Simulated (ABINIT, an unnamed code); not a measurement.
# Do two plane-wave codes agree on CaAlSiH (P3m1)?, part 2 of 3

Wanted: a cross-check of GW on CaAlSiH (P3m1) between programs and kinds of potentials.

ABINIT 10.8.3 and the unnamed code; PBEsol and many-body steps on it, plane waves. Known limits of the many-body steps: not at the basis limit; coarse k mesh.

So far. Step 3 (Screening, 3×3×4 mesh, 55 bands, screening to 114.3 eV): Local fields lower ε∞ by 12 %. On a Γ-centred mesh this coarse the value itself is usually too large, while a short band sum pulls it down. Step 4 (ABINIT, norm-conserving, Godby-Needs plasmon pole): The gap on the mesh goes from 0.57 eV to 1.20 eV, a correction of +0.62 eV.

## 6. ABINIT, norm-conserving, contour deformation

This step: G0W0 on PBEsol, plane waves, norm-conserving pseudopotentials.

Contents of run.abi:

```
acell 3*1.0 Angstrom
rprim 
  4.143280229474 0.000000000031 0.000000000000
  -2.071640114764 3.588185933707 0.000000000000
  0.000000000000 0.000000000000 4.698226000000
ntypat 4
znucl 20 13 14 1
natom 4
typat 1 2 3 4
xred 
  0.000000000000 0.000000000000 0.999921000000
  0.666666666667 0.333333333333 0.457112000000
  0.333333333333 0.666666666667 0.565892000000
  0.666666666667 0.333333333333 0.083775000000
pp_dirpath "pseudos"
pseudos "Ca.upf, Al.upf, Si.upf, H.upf"
ecut 32
ngkpt 3 3 4
nshiftk 1
shiftk 0 0 0
kptopt 1
chksymbreak 0
istwfk *1
occopt 1
irdwfk 1
optdriver 4
nband 55
gwcalctyp 2
ecutsigx 32
symsigma 1
nkptgw 3
kptgw 
  0.0000000000 0.0000000000 0.5000000000
  -0.3333333333 0.0000000000 0.2500000000
  0.0000000000 0.0000000000 0.0000000000
bdgw 
  7 11
  8 11
  8 12
ecuteps 4.2
irdscr 1
indata_prefix "in"
outdata_prefix "out"
tmpdata_prefix "tmp"
```

Command:

```
OMP_NUM_THREADS=1 mpirun -n 4 abinit run.abi > log
```

Numbers of over 12 decimals in the logs are rounded to 6 here.

What it wrote:

```text
.Version 10.8.3 of ABINIT. v10.8.2 released Aug 2026.

 Symmetries : space group P3 m 1 (#156); Bravais hP (primitive hexag.)
[... echo of the input left out ...]
== DATASET  1 ==================================================================
-   mpi_nproc: 4, omp_nthreads: 1 (-1 if OMP is not activated)

--- !DatasetInfo
iteration_state: {dtset: 1, }
dimensions: {natom: 4, nkpt: 10, mband: 55, nsppol: 1, nspinor: 1, nspden: 1, mpw: 4092, }
cutoff_energies: {ecut:  32.0, pawecutdg:  -1.0, }
electrons: {nelect:   1.80000000E+01, charge:   0.00000000E+00, occopt:   1.00000000E+00, tsmear:   1.00000000E-02, }

 SIGMA: Calculation of the GW corrections

 Based on a program developped by R.W. Godby, V. Olevano, G. Onida, and L. Reining.
 Incorporated in ABINIT by V. Olevano, G.-M. Rignanese, and M. Torrent.
.Using double precision arithmetic ; gwpc =  8

[... cell and pseudopotentials left out ...]
--------------------------------------------------------------------------------

 ==== K-mesh for the wavefunctions ====
 Number of points in the irreducible wedge :    10
[... list of points left out ...]
 Together with  6 symmetry operations and time-reversal symmetry
 yields    36 points in the full Brillouin Zone.

 ==== Q-mesh for screening function ====
 Number of points in the irreducible wedge :    10
[... list of points left out ...]
 Together with  6 symmetry operations and time-reversal symmetry
 yields    36 points in the full Brillouin Zone.

 vcoul_init : cutoff-mode = AUXILIARY_FUNCTION
 q-points for optical limit:   1
     1)      0.000010    0.000020    0.000030
 setmesh: FFT mesh size selected  =    36x   36x   45
          total number of points  =        58320

 Number of electrons calculated from density =   18.0000; Expected =   18.0000
[...]
number of plane-waves for wavefunctions          4055
 number of bands                                    55
 number of q-points in IBZ                          10
 number of frequencies                              24
 number of real frequencies                         16
 number of imag frequencies                          8

 matrix elements of self-energy operator (all in [eV])

 Perturbative Calculation

--- !SelfEnergy_ee
iteration_state: {dtset: 1, }
kpoint     : [   0.000,    0.000,    0.500, ]
spin       : 1
KS_gap     :    1.365
QP_gap     :    2.291
Delta_QP_KS:    0.926
data: !SigmaeeData |
     Band     E0 <VxcDFT>   SigX SigC(E0)      Z dSigC/dE  Sig(E)    E-E0       E
        7   5.143 -10.508 -12.057   1.353   0.738  -0.354 -10.653  -0.144   4.999
        7   0.000   0.000   0.000   0.000   0.000   0.000   0.000   0.000   0.000
        8   5.143 -10.508 -12.057   1.353   0.738  -0.354 -10.653  -0.144   4.999
[...]
--- !SelfEnergy_ee
iteration_state: {dtset: 1, }
kpoint     : [  -0.333,    0.000,    0.250, ]
spin       : 1
KS_gap     :    1.658
QP_gap     :    2.226
Delta_QP_KS:    0.568
data: !SigmaeeData |
     Band     E0 <VxcDFT>   SigX SigC(E0)      Z dSigC/dE  Sig(E)    E-E0       E
[...]
--- !SelfEnergy_ee
iteration_state: {dtset: 1, }
kpoint     : [   0.000,    0.000,    0.000, ]
spin       : 1
KS_gap     :    2.393
QP_gap     :    2.980
Delta_QP_KS:    0.586
data: !SigmaeeData |
     Band     E0 <VxcDFT>   SigX SigC(E0)      Z dSigC/dE  Sig(E)    E-E0       E
[...]
12   8.143  -9.888  -5.296  -3.868   0.742  -0.348  -9.350   0.537   8.680
       12   0.000   0.000   0.000  -0.005   0.000   0.000  -0.004  -0.004  -0.004

== END DATASET(S) ==============================================================
================================================================================

 -outvars: echo values of variables after computation  --------
           etotal      0.0000000000E+00
            nband          55
             nkpt          10
          spgroup         156
 [... the other variables as echoed above ...]

 Calculation completed.
```

On 4 MPI ranks of Intel Xeon Platinum 8259CL at 2.50GHz (Skylake/Cascade Lake), shared host.

This step gave:

```yaml
g0w0_gap_on_the_points_computed: 1.195 eV
starting_gap_on_the_mesh: 0.5729 eV
k_of_the_valence_top: 0, 0, 0.5
k_of_the_conduction_bottom: -0.3333, 0, 0.25
z_at_the_valence_top: 0.745
z_at_the_conduction_bottom: 0.755
least_direct_g0w0_gap_on_the_computed_points: 2.226 eV
```

Against G0W0 in ABINIT (3×3×4 mesh, 55 bands, screening to 114.3 eV, Godby-Needs plasmon pole), the gap moves by +0.000 eV.

## 7. The unnamed code, norm-conserving, Godby-Needs plasmon pole

This step: unnamed code; G0W0 on PBEsol, plane waves, norm-conserving pseudopotentials.

Now the one-shot GW correction: screening in the RPA, then the self-energy of the levels asked for.

Contents of input.yaml:

```yaml
crystal:
  lattice:
    - [4.1432802295, 0.0, 0.0]
    - [-2.0716401148, 3.5881859337, 0.0]
    - [0.0, 0.0, 4.698226]
  atoms:
    - { symbol: Ca, position: [0.0, 0.0, 0.999921] }
    - { symbol: Al, position: [0.6666666667, 0.3333333333, 0.457112] }
    - { symbol: Si, position: [0.3333333333, 0.6666666667, 0.565892] }
    - { symbol: H, position: [0.6666666667, 0.3333333333, 0.083775] }
kpoints:
  mp_grid: { grid: [3, 3, 4] }
hamiltonian:
  xc: pbesol
  pseudopotentials: { kind: nc, accuracy: standard }
scf:
  occupations: { method: fixed }
gw:
  n_empty_bands: 46
  ecut_chi: 114.29
  qp_bands: [v2, c2]
  qp_kpoints: [[0.0, 0.0, 0.5], [-0.3333333333333, 0.0, 0.25], [0.0, 0.0, 0.0]]
  screening: { model: godby_needs }
  pair_densities: pseudo
  plasmon_pole_fit_frequency: 18.8502
basis:
  ecutwfc: 870.76
```

Command:

```
dft run input.yaml --threads 4 --pin off --max-ram 7372MiB --backend cpu --events-out ev --progress --plain --runs-dir out
```

What it wrote:

```text
Warning: basis.ecutwfc = 870.76 eV is below the records' recommended 979.609905 eV, and the density's cutoff is lower with it unless basis.ecutrho_ratio is high enough to keep the records' density cutoff: compare with a run at a higher cutoff
Engine: dft, x86_64-unknown-linux-gnu
Pseudopotentials: kind: nc
Pseudopotential: Ca, nc, valence charge 10, recommended cutoff 925.187132 eV (normal), Ca.nc.paw (PseudoDojo's, or run here from an input of PseudoDojo's; its table is named by hamiltonian.pseudopotentials.accuracy)
Pseudopotential: Al, nc, valence charge 3, recommended cutoff 544.227725 eV (normal), Al.nc.paw (PseudoDojo's, or run here from an input of PseudoDojo's; its table is named by hamiltonian.pseudopotentials.accuracy)
Pseudopotential: Si, nc, valence charge 4, recommended cutoff 489.804952 eV (normal), Si.nc.paw (PseudoDojo's, or run here from an input of PseudoDojo's; its table is named by hamiltonian.pseudopotentials.accuracy)
Pseudopotential: H, nc, valence charge 1, recommended cutoff 979.609905 eV (normal), H.nc.paw (PseudoDojo's, or run here from an input of PseudoDojo's; its table is named by hamiltonian.pseudopotentials.accuracy)
Functional definition: PBEsol
  exchange = pbesol_x
  correlation = pbesol_c
Crystal: 4 atoms, lattice volume = 69.848 Å³
Basis set: ecut = 870.76 eV, 4055 PW (Γ)
Bands: 13, of which v1, the nominal top of the filled ones, is band 9 counted from 1 (8 counted from 0)
Symmetry: 6 space group operations
Space group: P3m1 (ITA 156), of the structure as read, at distance tolerance 4.1e-5 Å
k-points: 10 of 36 (time reversal used)
Non-local potential: Ca, projectors of the file, l = 0: 2, l = 1: 2, l = 2: 2
Non-local potential: Al, projectors of the file, l = 0: 2, l = 1: 2, l = 2: 2
Non-local potential: Si, projectors of the file, l = 0: 2, l = 1: 2, l = 2: 2
Non-local potential: H, projectors of the file, l = 0: 2, l = 1: 1
Initial density: superposition of atomic densities (chi_scale 0.1, normalization cell, long waves kept (reshape's long-wave potential 0.00 eV rms))
Initial wavefunctions: pseudopotential atomic-orbital guess
Functional: x = pbesol(κ = 0.804, μ = 0.123457), c = pbesol(β = 0.046)
SCF iter   1: F=—  HF=-1247.130244 eV  |F-HF|=—  |Δ(HF+E_count)|=         —  Δρ=3.90e-2  dr2=1.02e0  ethr=3.10e-3  ⟨swp⟩=7.0  Hψ=874  notcnv=0  defer=15
preconditioner: auto → none  [insulator: Δε(μ)=0.995 eV  Ē_g=6.726 eV  n_scr=8 (ndim 8)  ℏωp=14.1 eV  f_vac=0.000  ε∞_Penn≈5.4]
SCF iter   2: F=—  HF=-1246.844856 eV  |F-HF|=—  |Δ(HF+E_count)|=   2.85e-1  Δρ=1.45e-2  dr2=1.15e-1  ethr=3.10e-3  ⟨swp⟩=3.1  Hψ=288  notcnv=0  defer=18
SCF iter   3: F=—  HF=-1246.824121 eV  |F-HF|=—  |Δ(HF+E_count)|=   2.07e-2  Δρ=2.88e-3  dr2=6.50e-3  ethr=6.39e-4  ⟨swp⟩=2.1  Hψ=181  notcnv=0  defer=19
SCF iter   4: F=—  HF=-1246.823617 eV  |F-HF|=—  |Δ(HF+E_count)|=   5.05e-4  Δρ=9.65e-4  dr2=1.24e-3  ethr=3.61e-5  ⟨swp⟩=3.9  Hψ=233  notcnv=0  defer=19
SCF iter   5: F=—  HF=-1246.823340 eV  |F-HF|=—  |Δ(HF+E_count)|=   2.77e-4  Δρ=1.98e-4  dr2=2.14e-5  ethr=6.86e-6  ⟨swp⟩=3.6  Hψ=225  notcnv=0  defer=20
SCF iter   6: F=—  HF=-1246.823343 eV  |F-HF|=—  |Δ(HF+E_count)|=   3.50e-6  Δρ=4.25e-5  dr2=9.44e-7  ethr=1.19e-7  ⟨swp⟩=2.4  Hψ=213  notcnv=0  defer=20
SCF iter   7: F=—  HF=-1246.823344 eV  |F-HF|=—  |Δ(HF+E_count)|=   3.35e-7  Δρ=1.38e-5  dr2=1.77e-7  ethr=5.56e-10  ⟨swp⟩=10.9  Hψ=1096  notcnv=0
SCF iter   8: F=-1246.823344 eV  HF=-1246.823344 eV  |F-HF|=1.21e-9  |Δ(HF+E_count)|=   1.27e-8  Δρ=3.26e-6  dr2=5.78e-9  ethr=5.56e-10  ⟨swp⟩=2.7  Hψ=272  notcnv=0
SCF 1 converged in 8 iterations: F = -1246.823344 eV  dr2 = 5.78e-9
NSCF: frozen V_eff on 10 k-points
G₀W₀ screening: q 1/10
[... further progress lines ...]
NSCF: frozen V_eff on 1 k-points
NSCF: frozen V_eff on 1 k-points
[...]
SCF converged after 8 iterations
Free energy (F): -1246.823344 eV
Harris-Foulkes:  -1246.823344 eV  (|F-HF|=1.21e-9)
Internal energy: -1246.823344 eV  (E = F + TS)
E sigma→0 (E₀):  -1246.823344 eV
Fermi energy:    6.862357 eV
--- Per-component energies (eV) ---
  E_band       = -133.980452
  E_kinetic    = 440.983893
  E_local      = -954.448839  (includes V_loc(G=0)·N_el)
  E_nonlocal   = 112.519554
  E_hartree    = 270.592400
  E_xc         = -278.581969
  E_vxc        = -274.219343  (∫ρ·V_xc dr)
  E_ewald      = -837.888383
  E_smearing   = -0.000000  (= −TS)
  E_closure    = -0.000000  (closes the sum)
  Σ components = -1246.823344   (vs F -1246.823344, Δ=0.00e0)
--- Band table (eV; the first three rows and the last of 10) ---
  k-point 0: bands = [... 5 lower, 2.2999, 4.9105, 5.9488, 5.9488, 8.3184, 9.3883, 9.3883, 10.2251]
  k-point 1: bands = [... 5 lower, 1.1965, 5.9644, 6.1541, 6.1541, 8.5805, 8.5805, 8.7399, 9.7692]
  k-point 2: bands = [... 5 lower, 0.2913, 6.4208, 6.4208, 6.8624, 8.2122, 8.2122, 9.0275, 9.0275]
  k-point 9: bands = [... 5 lower, 0.6143, 2.3110, 3.2988, 4.9494, 8.1446, 10.3598, 10.7939, 10.9253]
--- G₀W₀: ω_p = 18.8502 eV, 36 q-points, 46 empty bands' worth ---
  eigenvalues of the whole cell's RPA ε∞ on this k-mesh (on a slab, of 1 + 4πα/V) = 14.3260, 27.6987, 27.6987; static W/v taken at q = 0 is 0.035179
  GN-PPA: 282430/1363521 pairs with Re ω̃² < 0 across q-mesh
    ik  band        ε_KS         Σx   Σc(E_QP)       V_xc       Z   E_QP_lin       E_QP  E_QP is
     0     8      5.9488   -12.2342     1.6324   -10.4293  0.7526     5.7760     5.7762  root
     0     9      5.9488   -12.2342     1.6324   -10.4293  0.7526     5.7760     5.7762  root
     0    10      8.3184    -5.2675    -4.0226    -9.6842  0.7644     8.7139     8.7124  root
     0    11      9.3883    -5.3042    -4.1533    -9.8889  0.7627     9.8217     9.8197  root
     2     8      6.4208   -12.2937     1.5446   -10.4964  0.7535     6.1677     6.1682  root
     2     9      6.8624   -12.0169     1.2639   -10.5916  0.7598     6.7008     6.7010  root
     2    10      8.2122    -6.0516    -4.0677   -10.8495  0.7675     8.9475     8.9424  root
     2    11      8.2122    -6.0516    -4.0677   -10.8495  0.7675     8.9475     8.9424  root
     4     8      5.1223   -12.3790     1.9424   -10.1741  0.7485     4.8592     4.8598  root
     4     9      5.7785   -11.3905     1.2427   -10.0120  0.7572     5.6427     5.6428  root
     4    10      7.4202    -5.5289    -3.7068    -9.6620  0.7707     7.8481     7.8466  root
     4    11      8.9450    -5.6859    -4.1022   -10.3570  0.7697     9.5170     9.5139  root
```

Elapsed: 5.1 s, on 4 threads; peak memory 0.61 GiB.

In the SCF lines HF is the Harris–Foulkes energy and dr2 the Hartree energy of the density residual, in eV; the loop may stop once dr2 is under the threshold and the program's other checks hold. Hψ counts applications of the Hamiltonian.

This step gave:

```yaml
g0w0_gap_on_the_points_computed: 1.146 eV
starting_gap_on_the_mesh: 0.5578 eV
z_at_the_valence_top: 0.7598
z_at_the_conduction_bottom: 0.7707
k_of_the_valence_top: 0, 0, -0.5
k_of_the_conduction_bottom: 0, 0.3333, 0.25
gap_by_the_linearised_equation: 1.147 eV
```

Against G0W0 in ABINIT (3×3×4 mesh, 55 bands, screening to 114.3 eV, Godby-Needs plasmon pole), the gap moves by −0.049 eV.

(Continued in part 3 of 3.)

[Paths, hosts, dates, memory and timing lines, banners, echoed tables and standing remarks are left out of the program output.]

[Logs are printed without paths, hosts, clocks, repeated set-up lines and the standing remarks that a program may print on its own settings, such as how far it seeks lower states.]

[Runs of the session that timed out or met a known fault of the program may be left out.]

[Hosts, paths, dates, database ids (printed as entryN), source tags and the programs' standing remarks are cut or masked in the printed files.]

[G0W0 gaps are taken among the corrected bands and points alone; a level outside them can change the order at an edge.]

[Where the unnamed code stands beside ABINIT at settings called matched, ABINIT's density can come from a denser mesh and the files from another edition; pairs whose starting gaps differed by over 0.03 eV were left out, so agreement reads better than it is.]
